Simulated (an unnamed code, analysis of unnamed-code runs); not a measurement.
## H centre (neutral interstitial F) in BaF2: hyperfine coupling against experiment

Subject: H centre (neutral interstitial F) in BaF2. Wanted: its hyperfine coupling, in one set-up (PBEsol, 96-site cell, PBEsol lattice, 420 eV, k: the single point 1/4 1/4 1/4 then 2x2x2 shifted 0.5 0.5 0.5). The model is a cell of 96 host atoms with 1 F put in. The isotropic coupling follows from the spin density at the nucleus, the nuclear g-factor and the total spin. A local or semilocal functional is the cheapest first rung.

What was measured. 19F on the interstitial side, contact part, printed as 265 G: 742.7 MHz, by EPR (spin resonance) (quoted in “Geometry and charge distribution of H centres in the fluorite structure”, 1981, S Parker, K S Song, C R A Catlow and A M Stoneham, quoting earlier work (1974)). 19F on the lattice side, contact part, printed as 246 G: 689.4 MHz, by EPR (spin resonance) (quoted in “Geometry and charge distribution of H centres in the fluorite structure”, 1981, S Parker, K S Song, C R A Catlow and A M Stoneham, quoting earlier work (1974)). The runs below try to reproduce this.

Main program and level: unnamed code; plane-wave PAW DFT, PBEsol; relaxation of all atoms of a defect supercell.

### 1. Set-up

The cell holds 97 atoms: 32 Ba and 65 F. Cell: a = 12.276 Å, b = 12.276 Å, c = 12.276 Å, α = 90.0°, β = 90.0°, γ = 90.0°. It derives from BaF2 (space group Fm-3m). Nearest the centre at fractional (0.338, 0.338, 0.338): F97 at 0.79 Å, F12 at 1.14 Å, Ba27 at 2.51 Å, Ba16 at 2.51 Å, Ba50 at 2.51 Å, F8 at 2.69 Å, F6 at 2.69 Å, F7 at 2.69 Å.

The host's primitive cell comes from a first run (plane-wave PAW DFT, PBEsol; relaxation of the host's cell and atoms): vectors of 4.340, 4.340 and 4.340 Å. That is 19.27 Å³ an atom, 3.0 % under the diffraction cell's volume. The supercell is built on it.

### 2. Relaxation, charge 0

Every later number rests on the structure around the defect, so the atoms are relaxed at the host's lattice first.

File relax/input.yaml:

```yaml
relax:
  f_tol: 0.02
  max_steps: 80
  escape_saddle: false
crystal:
  lattice:
    - [12.27562132, 0.0, 0.0]
    - [0.0, 12.27562132, 0.0]
    - [0.0, 0.0, 12.27562132]
  atoms:
    - { symbol: Ba, position: [0.0, 0.0, 0.0] }
    - { symbol: Ba, position: [0.0, 0.25, 0.25] }
    - { symbol: Ba, position: [0.25, 0.0, 0.25] }
    - { symbol: Ba, position: [0.25, 0.25, 0.0] }
    - { symbol: F, position: [0.125, 0.125, 0.125] }
    - { symbol: F, position: [0.125, 0.375, 0.375] }
    - { symbol: F, position: [0.375, 0.125, 0.375] }
    - { symbol: F, position: [0.375, 0.375, 0.125] }
    - { symbol: F, position: [0.125, 0.125, 0.375] }
    - { symbol: F, position: [0.125, 0.375, 0.125] }
    - { symbol: F, position: [0.375, 0.125, 0.125] }
    - { symbol: F, position: [0.391463525, 0.391463525, 0.391463525] }
[... 3 atom lines left out ...]
    - { symbol: Ba, position: [0.25, 0.25, 0.5] }
    - { symbol: F, position: [0.125, 0.125, 0.625] }
[... 2 atom lines left out ...]
    - { symbol: F, position: [0.375, 0.375, 0.625] }
[... 1 atom line left out ...]
    - { symbol: F, position: [0.125, 0.375, 0.625] }
    - { symbol: F, position: [0.375, 0.125, 0.625] }
[... 3 atom lines left out ...]
    - { symbol: Ba, position: [0.25, 0.5, 0.25] }
[... 1 atom line left out ...]
    - { symbol: F, position: [0.125, 0.625, 0.125] }
[... 1 atom line left out ...]
    - { symbol: F, position: [0.375, 0.625, 0.375] }
[... 1 atom line left out ...]
    - { symbol: F, position: [0.125, 0.625, 0.375] }
[... 1 atom line left out ...]
    - { symbol: F, position: [0.375, 0.625, 0.125] }
    - { symbol: F, position: [0.375, 0.875, 0.375] }
    - { symbol: Ba, position: [0.0, 0.5, 0.5] }
[... 1 atom line left out ...]
    - { symbol: Ba, position: [0.25, 0.5, 0.75] }
    - { symbol: Ba, position: [0.25, 0.75, 0.5] }
    - { symbol: F, position: [0.125, 0.625, 0.625] }
[... 5 atom lines left out ...]
    - { symbol: F, position: [0.375, 0.625, 0.625] }
[... 2 atom lines left out ...]
    - { symbol: Ba, position: [0.5, 0.25, 0.25] }
[... 2 atom lines left out ...]
    - { symbol: F, position: [0.625, 0.125, 0.125] }
    - { symbol: F, position: [0.625, 0.375, 0.375] }
[... 2 atom lines left out ...]
    - { symbol: F, position: [0.625, 0.125, 0.375] }
    - { symbol: F, position: [0.625, 0.375, 0.125] }
[... 1 atom line left out ...]
    - { symbol: F, position: [0.875, 0.375, 0.375] }
    - { symbol: Ba, position: [0.5, 0.0, 0.5] }
    - { symbol: Ba, position: [0.5, 0.25, 0.75] }
[... 1 atom line left out ...]
    - { symbol: Ba, position: [0.75, 0.25, 0.5] }
    - { symbol: F, position: [0.625, 0.125, 0.625] }
[... 4 atom lines left out ...]
    - { symbol: F, position: [0.625, 0.375, 0.625] }
[... 2 atom lines left out ...]
    - { symbol: Ba, position: [0.5, 0.5, 0.0] }
    - { symbol: Ba, position: [0.5, 0.75, 0.25] }
    - { symbol: Ba, position: [0.75, 0.5, 0.25] }
[... 1 atom line left out ...]
    - { symbol: F, position: [0.625, 0.625, 0.125] }
[... 3 atom lines left out ...]
    - { symbol: F, position: [0.625, 0.625, 0.375] }
[... 3 atom lines left out ...]
    - { symbol: Ba, position: [0.5, 0.5, 0.5] }
[... 11 atom lines left out ...]
    - { symbol: F, position: [0.300504, 0.300504, 0.300504] }
basis:
  ecutwfc: 420
  xc_grid: 2
hamiltonian:
  xc: pbesol
kpoints:
  mp_grid: { grid: [1, 1, 1], shift: [0.25, 0.25, 0.25] }
magnetization:
  spin_polarized: true
  initial_magnetization: 1
  spin_locking: { lock_magnetization: hard }
scf:
  occupations: { method: fermi_dirac, width: 0.01 }
  max_iter: 120
output:
  forces: true
checkpoint:
  write: "../relax.run"
  compress: false
  write_wavefunctions: true
  write_every: 100000
```

On the command line:

```bash
dft run input.yaml --threads 4 --pin off --max-ram 14131MiB --backend cpu --events-out ev --progress --plain --runs-dir out
```

Numbers of over 12 decimals in the logs are rounded to 6 here.

Output:

```text
[... repeated set-up lines and file paths are left out, and long positions are rounded to six places ...]
Engine: dft, x86_64-unknown-linux-gnu
Pseudopotentials: kind: paw
Pseudopotential: Ba, paw, valence charge 10, recommended cutoff 420 eV (normal), Ba.paw
Pseudopotential: F, paw, valence charge 7, recommended cutoff 420 eV (normal), F.paw
Functional definition: PBEsol
  exchange = pbesol_x
  correlation = pbesol_c
Crystal: 97 atoms, lattice volume = 1849.824 Å³
Basis set: ecut = 420 eV, 36137 PW (Γ), exchange–correlation on 180×180×180 points (8 copies of the dense FFT grid, shifted against one another)
Bands: 485, of which v1, the nominal top of the filled ones, is band 388 counted from 1 (387 counted from 0)
Symmetry: 6 space group operations
Space group: R3m (ITA 160), of the structure as read, at distance tolerance 1.2e-4 Å
Magnetic group: BNS 160.65 (UNI 1295), of the structure as read, at distance tolerance 1.2e-4 Å
k-points: 1
Non-local potential: Ba, projectors of the file, l = 0: 3, l = 1: 2, l = 2: 2, l = 3: 2
Non-local potential: F, projectors of the file, l = 0: 2, l = 1: 2, l = 2: 1
PAW form: soft (Blöchl's): semilocal exchange-correlation on the pseudo side does not see the compensation charge
PAW frozen core: Ba, regenerated for the run's functional, and the local potential with it (the file was generated under x = pbe(κ = 0.804, μ = 0.219515), c = pbe(β = 0.066725))
PAW frozen core: F, regenerated for the run's functional, and the local potential with it (the file was generated under x = pbe(κ = 0.804, μ = 0.219515), c = pbe(β = 0.066725))
PAW one-centre angular grid: Ba, 194 points (default); XC on 64 Gauss nodes
PAW one-centre angular grid: F, 110 points (default); XC on 64 Gauss nodes
Initial density: superposition of atomic densities (chi_scale 0.1, normalization cell, long waves kept (reshape's long-wave potential 0.34 eV rms))
Starting moments: Σ|m| = 1 μB on 97 of 97 sites
Initial wavefunctions: pseudopotential atomic-orbital guess
Functional: x = pbesol(κ = 0.804, μ = 0.123457), c = pbesol(β = 0.046)
SCF iter   1: F=—  HF=-239932.191062 eV  |F-HF|=—  |Δ(HF+E_count)|=         —  Δρ=8.02e-2 (↑7.83e-2 ↓8.02e-2)  dr2=4.17e2  dr2_m=6.93e-1  M=1.000 μB ∫|m|=1.063 μB  β_m=0.30  ethr=3.10e-3  ⟨swp⟩=7.0  Hψ=4830  notcnv=0  defer=134
preconditioner: auto → Resta (q_TF=auto, 2.360 Å⁻¹)  ε∞=4.8  [insulator: Δε(μ)=0.301 eV  Ē_g=10.715 eV  σ=0.010 eV  W_gap=1.00  n_scr=436 (ndim 8)  ℏωp=20.8 eV  f_vac=0.000  D(μ)=0.00/eV (n_scr^D=0)  ε∞_Penn≈4.8]
spin=Collinear: Resta preconditioning applied to the charge; magnetization (m = ρ↑ − ρ↓) channel mixes plain (no charge-response kernel on spin).
SCF iter   2: F=—  HF=-239842.939658 eV  |F-HF|=—  |Δ(HF+E_count)|=    8.93e1  Δρ=2.21e-2 (↑2.01e-2 ↓2.21e-2)  dr2=5.54e1  dr2_m=7.28e-1  M=1.000 μB ∫|m|=1.106 μB  β_m=0.35  ethr=3.10e-3  ⟨swp⟩=4.0  Hψ=2263  notcnv=0  defer=177
SCF iter   3: F=—  HF=-239830.561946 eV  |F-HF|=—  |Δ(HF+E_count)|=    1.24e1  Δρ=1.20e-2 (↑1.11e-2 ↓1.20e-2)  dr2=1.92e1  dr2_m=2.80e-1  M=1.000 μB ∫|m|=1.096 μB  β_m=0.68  ethr=3.10e-3  ⟨swp⟩=3.0  Hψ=1524  notcnv=0  defer=186
SCF iter   4: F=—  HF=-239824.940504 eV  |F-HF|=—  |Δ(HF+E_count)|=    5.62e0  Δρ=1.47e-2 (↑5.55e-3 ↓1.47e-2)  dr2=5.46e0  dr2_m=5.03e-1  M=1.000 μB ∫|m|=1.103 μB  β_m=0.57  ethr=2.47e-3  ⟨swp⟩=4.5  Hψ=1918  notcnv=0  defer=186
SCF iter   5: F=—  HF=-239824.225875 eV  |F-HF|=—  |Δ(HF+E_count)|=   7.15e-1  Δρ=2.83e-3 (↑2.61e-3 ↓2.83e-3)  dr2=6.09e-1  dr2_m=3.03e-3  M=1.000 μB ∫|m|=1.101 μB  β_m=0.70  ethr=7.04e-4  ⟨swp⟩=2.5  Hψ=1869  notcnv=0  defer=186
SCF iter   6: F=—  HF=-239824.492080 eV  |F-HF|=—  |Δ(HF+E_count)|=   2.66e-1  Δρ=1.38e-3 (↑1.26e-3 ↓1.38e-3)  dr2=1.25e-1  dr2_m=5.01e-4  M=1.000 μB ∫|m|=1.104 μB  β_m=0.73  ethr=7.86e-5  ⟨swp⟩=4.5  Hψ=1883  notcnv=0  defer=186
SCF iter   7: F=—  HF=-239824.600581 eV  |F-HF|=—  |Δ(HF+E_count)|=   1.09e-1  Δρ=9.37e-4 (↑7.25e-4 ↓9.37e-4)  dr2=3.84e-2  dr2_m=6.42e-4  M=1.000 μB ∫|m|=1.104 μB  β_m=0.68  ethr=1.61e-5  ⟨swp⟩=5.5  Hψ=1559  notcnv=0  defer=186
SCF iter   8: F=—  HF=-239824.635833 eV  |F-HF|=—  |Δ(HF+E_count)|=   3.53e-2  Δρ=2.74e-4 (↑1.84e-4 ↓2.74e-4)  dr2=3.43e-3  dr2_m=1.41e-4  M=1.000 μB ∫|m|=1.104 μB  β_m=0.84  ethr=4.96e-6  ⟨swp⟩=4.0  Hψ=1851  notcnv=0  defer=186
SCF iter   9: F=—  HF=-239824.652349 eV  |F-HF|=—  |Δ(HF+E_count)|=   1.65e-2  Δρ=2.47e-4 (↑1.52e-4 ↓2.47e-4)  dr2=1.86e-3  dr2_m=8.04e-5  M=1.000 μB ∫|m|=1.104 μB  β_m=0.67  ethr=4.43e-7  ⟨swp⟩=4.0  Hψ=1968  notcnv=0  defer=186
SCF iter  10: F=—  HF=-239824.653014 eV  |F-HF|=—  |Δ(HF+E_count)|=   6.64e-4  Δρ=4.50e-5 (↑2.81e-5 ↓4.50e-5)  dr2=7.57e-5  dr2_m=3.30e-6  M=1.000 μB ∫|m|=1.104 μB  β_m=0.77  ethr=2.40e-7  ⟨swp⟩=3.0  Hψ=1572  notcnv=0  defer=186
SCF iter  11: F=—  HF=-239824.653270 eV  |F-HF|=—  |Δ(HF+E_count)|=   2.56e-4  Δρ=1.88e-5 (↑1.47e-5 ↓1.88e-5)  dr2=1.33e-5  dr2_m=5.17e-7  M=1.000 μB ∫|m|=1.104 μB  β_m=0.76  ethr=9.77e-9  ⟨swp⟩=2.0  Hψ=1568  notcnv=0  defer=186
SCF iter  12: F=-239824.653307 eV  HF=-239824.653303 eV  |F-HF|=4.02e-6  |Δ(HF+E_count)|=   3.34e-5  Δρ=9.61e-6 (↑9.33e-6 ↓9.61e-6)  dr2=4.22e-6  dr2_m=5.68e-8  M=1.000 μB ∫|m|=1.103 μB  ethr=1.29e-9  ⟨swp⟩=4.0  Hψ=2466  notcnv=0
SCF 1 converged in 12 iterations: F = -239824.653307 eV  dr2 = 4.22e-6
  greatest PAW one-centre occupation: 0.956 electrons in one spin orbital (limit 2), on the Ba atom at site 84 (counted from 0), in its partial waves of l = 0
relax step   1: F+E_penalty+E_count = -239824.65330738 eV  Δ(F+E_penalty+E_count) = +0.000e0 eV  max|allowed force component| = 9.190e-1 eV/Å  Δτ_max = 0.0000 Å  (12 SCF iters, dr2 threshold 1.00e-5 eV, accepted)
[... the SCF cycles and remarks between the steps are left out from here to the last step ...]
relax step   2: F+E_penalty+E_count = -239824.84749511 eV  Δ(F+E_penalty+E_count) = -1.942e-1 eV  max|allowed force component| = 4.129e-1 eV/Å  Δτ_max = 0.1949 Å  (7 SCF iters, dr2 threshold 5.28e-5 eV, accepted)
relax step   3: F+E_penalty+E_count = -239825.06172292 eV  Δ(F+E_penalty+E_count) = -2.142e-1 eV  max|allowed force component| = 7.293e-2 eV/Å  Δτ_max = 0.2000 Å  (9 SCF iters, dr2 threshold 1.07e-5 eV, accepted)
relax step   4: F+E_penalty+E_count = -239825.07854625 eV  Δ(F+E_penalty+E_count) = -1.682e-2 eV  max|allowed force component| = 4.619e-2 eV/Å  Δτ_max = 0.1266 Å  (10 SCF iters, accepted)
relax step   5: F+E_penalty+E_count = -239825.08186206 eV  Δ(F+E_penalty+E_count) = -3.316e-3 eV  max|allowed force component| = 6.726e-2 eV/Å  Δτ_max = 0.0463 Å  (10 SCF iters, accepted)
relax step   6: F+E_penalty+E_count = -239825.08123101 eV  Δ(F+E_penalty+E_count) = +6.310e-4 eV  max|allowed force component| = 7.425e-2 eV/Å  Δτ_max = 0.0164 Å  (8 SCF iters, dr2 threshold 1.81e-6 eV, rejected (line search))
SCF iter   1: F=—  HF=-239825.084979 eV  |F-HF|=—  |Δ(HF+E_count)|=         —  Δρ=8.33e-4 (↑3.15e-4 ↓8.33e-4)  dr2=1.61e-2  dr2_m=2.55e-3  M=1.000 μB ∫|m|=1.103 μB  β_m=0.30  ethr=2.26e-5  ⟨swp⟩=5.0  Hψ=2314  notcnv=0  defer=186
SCF iter   2: F=—  HF=-239825.082985 eV  |F-HF|=—  |Δ(HF+E_count)|=   1.99e-3  Δρ=3.92e-4 (↑2.42e-4 ↓3.92e-4)  dr2=3.41e-3  dr2_m=4.92e-4  M=1.000 μB ∫|m|=1.103 μB  β_m=0.34  ethr=2.08e-6  ⟨swp⟩=2.0  Hψ=1828  notcnv=0  defer=186
SCF iter   3: F=—  HF=-239825.082496 eV  |F-HF|=—  |Δ(HF+E_count)|=   4.89e-4  Δρ=2.63e-4 (↑1.32e-4 ↓2.63e-4)  dr2=1.42e-3  dr2_m=2.71e-4  M=1.000 μB ∫|m|=1.103 μB  β_m=0.49  ethr=4.40e-7  ⟨swp⟩=2.0  Hψ=1496  notcnv=0  defer=186
SCF iter   4: F=—  HF=-239825.082316 eV  |F-HF|=—  |Δ(HF+E_count)|=   1.79e-4  Δρ=5.25e-5 (↑2.64e-5 ↓5.25e-5)  dr2=4.92e-5  dr2_m=9.94e-6  M=1.000 μB ∫|m|=1.103 μB  β_m=0.55  ethr=1.84e-7  ⟨swp⟩=2.0  Hψ=1496  notcnv=0  defer=186
SCF iter   5: F=—  HF=-239825.085952 eV  |F-HF|=—  |Δ(HF+E_count)|=   3.64e-3  Δρ=2.77e-5 (↑1.35e-5 ↓2.77e-5)  dr2=1.91e-5  dr2_m=2.51e-6  M=1.000 μB ∫|m|=1.104 μB  β_m=0.57  ethr=6.35e-9  ⟨swp⟩=2.0  Hψ=1495  notcnv=0  defer=186
SCF iter   6: F=—  HF=-239825.085952 eV  |F-HF|=—  |Δ(HF+E_count)|=   2.16e-7  Δρ=1.12e-5 (↑5.91e-6 ↓1.12e-5)  dr2=3.92e-6  dr2_m=3.10e-7  M=1.000 μB ∫|m|=1.104 μB  β_m=0.51  ethr=2.47e-9  ⟨swp⟩=2.0  Hψ=1495  notcnv=0  defer=186
SCF iter   7: F=—  HF=-239825.085952 eV  |F-HF|=—  |Δ(HF+E_count)|=   1.93e-7  Δρ=3.49e-6 (↑2.12e-6 ↓3.49e-6)  dr2=4.12e-7  dr2_m=4.41e-8  M=1.000 μB ∫|m|=1.104 μB  β_m=0.72  ethr=5.06e-10  ⟨swp⟩=2.0  Hψ=1495  notcnv=0  defer=186
iter 8 did not close the SCF: its close was put off for a magnetic moment that had not settled (scf_convergence_deferred on its scf_iter line)
SCF iter   8: F=-239825.085952 eV  HF=-239825.085952 eV  |F-HF|=1.13e-8  |Δ(HF+E_count)|=   3.66e-7  Δρ=1.38e-6 (↑1.00e-6 ↓1.38e-6)  dr2=6.28e-8  dr2_m=3.59e-9  M=1.000 μB ∫|m|=1.104 μB  β_m=0.67  ethr=1.29e-11  ⟨swp⟩=3.5  Hψ=2694  notcnv=0
SCF iter   9: F=-239825.085952 eV  HF=-239825.085952 eV  |F-HF|=2.12e-9  |Δ(HF+E_count)|=   1.72e-8  Δρ=6.37e-7 (↑4.67e-7 ↓6.37e-7)  dr2=1.42e-8  dr2_m=7.92e-10  M=1.000 μB ∫|m|=1.104 μB  ethr=8.10e-12  ⟨swp⟩=1.0  Hψ=2473  notcnv=0
SCF 7 converged in 9 iterations: F = -239825.085952 eV  dr2 = 1.42e-8
relax step   7: F+E_penalty+E_count = -239825.08595206 eV  Δ(F+E_penalty+E_count) = -4.090e-3 eV  max|allowed force component| = 7.585e-3 eV/Å  Δτ_max = 0.0079 Å  (9 SCF iters, accepted)
NSCF: frozen V_eff on 1 k-points
the band table was solved once a step of the walk had ended and its energy, with any forces and stress, was formed, with the checks that follow a solve (3597 applications of the Hamiltonian). They found nothing against the state; [...]
SCF converged after 9 iterations
Stability checked in part: among states of this total moment the steps that led to this state did not find it unstable. No probe was made; neither looks for a lower state of another moment (fixed_total_moment; see scf.lower_state_search)
Magnetization: 1.0000 μB (388.0000 up, 387.0000 down)
Absolute magnetization: 1.1047 μB (∫|ρ↑−ρ↓|, with the PAW one-centre terms)
Spin contamination: 0.0022 ħ² per cell (⟨S²⟩ above its minimum at these occupations)
Per-site moments (μB) at R_I (Å): [(0.000563777, 1.095357), (-0.000245156, 1.093317), (-0.000245156, 1.093317), [... 94 left out ...]
Free energy (F): -239825.085952 eV
Harris-Foulkes:  -239825.085952 eV  (|F-HF|=2.12e-9)
Internal energy: -239825.085952 eV  (E = F + TS)
E sigma→0 (E₀):  -239825.085952 eV
Entropy (-TS):   -0.000000 eV (-0.000 meV/atom)
Fermi energy:    3.595385 (↑ 6.974252, ↓ 3.595316) eV
--- Per-component energies (eV) ---
  E_band       = -3109.984185
  E_kinetic    = 18857.343220
  E_local      = -49408.142849  (includes V_loc(G=0)·N_el)
  E_nonlocal   = 6657.888036
  E_hartree    = 18621.032977
  E_xc         = -10512.230359
  E_vxc        = -11009.076116  (∫ρ·V_xc dr)
  E_paw        = -177073.128167  (= ΣΔE_a)
  E_vpaw       = -5450.198119  (= ΣTr[D̂ρ^β])
  E_aug_tail   = 0.131739  (compensation charges beyond the density's cutoff)
  E_ewald      = -46975.585180
  E_core_change = 7.604632  (= ΣΔE_core)
  E_smearing   = -0.000000  (= −TS)
  E_closure    = -0.000000  (closes the sum)
  Σ components = -239825.085952   (vs F -239825.085952, Δ=0.00e0)
--- Forces (eV/Å), atoms counted from 1 ---
  atom   1  Ba    -0.00052287    -0.00052287    -0.00052287
  atom   2  Ba    -0.00672168    -0.00145115    -0.00145115
  [... 3 atoms left out ...]
  atom   6  F      0.00417773    -0.00238036    -0.00238036
  atom   7  F     -0.00238036     0.00417773    -0.00238036
  atom   8  F     -0.00238036    -0.00238036     0.00417773
  [... 3 atoms left out ...]
  atom  12  F     -0.00409283    -0.00409283    -0.00409283
  [... 3 atoms left out ...]
  atom  16  Ba    -0.00198276    -0.00198276     0.00758465
  [... 10 atoms left out ...]
  atom  27  Ba    -0.00198276     0.00758465    -0.00198276
  [... 3 atoms left out ...]
  atom  31  F      0.00135347     0.00369603     0.00135347
  [... 18 atoms left out ...]
  atom  50  Ba     0.00758465    -0.00198276    -0.00198276
  [... 34 atoms left out ...]
  atom  85  Ba     0.00257624     0.00257624     0.00257624
  [... 11 atoms left out ...]
  atom  97  F      0.00147706     0.00147706     0.00147706
  max |Σ_I F_I| component: 5.98e-6 eV/Å
--- Band table (eV) ---
  k-point 0 ↑: bands = ["-19.5472", "-19.4848", "-19.4291", "-19.4291", [... 477 left out ...] "13.4989", "13.5372", "13.5372", "13.5460"]
  k-point 0 ↓: bands = ["-19.5347", "-19.4752", "-19.4290", "-19.4290", [... 477 left out ...] "13.5027", "13.5388", "13.5388", "13.5494"]
--- Relaxed structure (7 steps of the walk, 6 accepted, 0 SCFs on fresh bases) ---
  F+E_penalty+E_count = -239825.08595206 eV   max|allowed force component| = 7.585e-3 eV/Å
  atoms:
    - { symbol: Ba, position: [0.001583, 0.001583, 0.001583] }
    - { symbol: Ba, position: [0.002440, 0.252267, 0.252267] }
    [... 3 atoms left out ...]
    - { symbol: F, position: [0.117465, 0.381471, 0.381471] }
    - { symbol: F, position: [0.381471, 0.117465, 0.381471] }
    - { symbol: F, position: [0.381471, 0.381471, 0.117465] }
    [... 3 atoms left out ...]
    - { symbol: F, position: [0.375048, 0.375048, 0.375048] }
    [... 3 atoms left out ...]
    - { symbol: Ba, position: [0.246455, 0.246455, 0.499772] }
    [... 10 atoms left out ...]
    - { symbol: Ba, position: [0.246455, 0.499772, 0.246455] }
    [... 3 atoms left out ...]
    - { symbol: F, position: [0.374997, 0.619868, 0.374997] }
    [... 18 atoms left out ...]
    - { symbol: Ba, position: [0.499772, 0.246455, 0.246455] }
    [... 34 atoms left out ...]
    - { symbol: Ba, position: [0.502802, 0.502802, 0.502802] }
    [... 11 atoms left out ...]
    - { symbol: F, position: [0.277729, 0.277729, 0.277729] }
```

It took 8.3 min on 4 threads of AMD EPYC 9R14 (Zen 4), shared host; peak memory 8.7 GiB; 32 min of CPU time.

(Continued in part 2 of 2.)

[Logs are printed without paths, hosts, clocks, repeated set-up lines and the standing remarks that a program may print on its own settings, such as how far it seeks lower states.]

[Hosts, paths, dates, database ids (printed as entryN), source tags and the programs' standing remarks are cut or masked in the printed files.]

[For some hosts the program warned that the k-mesh of the response run may be too coarse for force constants and the static dielectric constant; such warnings are not shown here.]
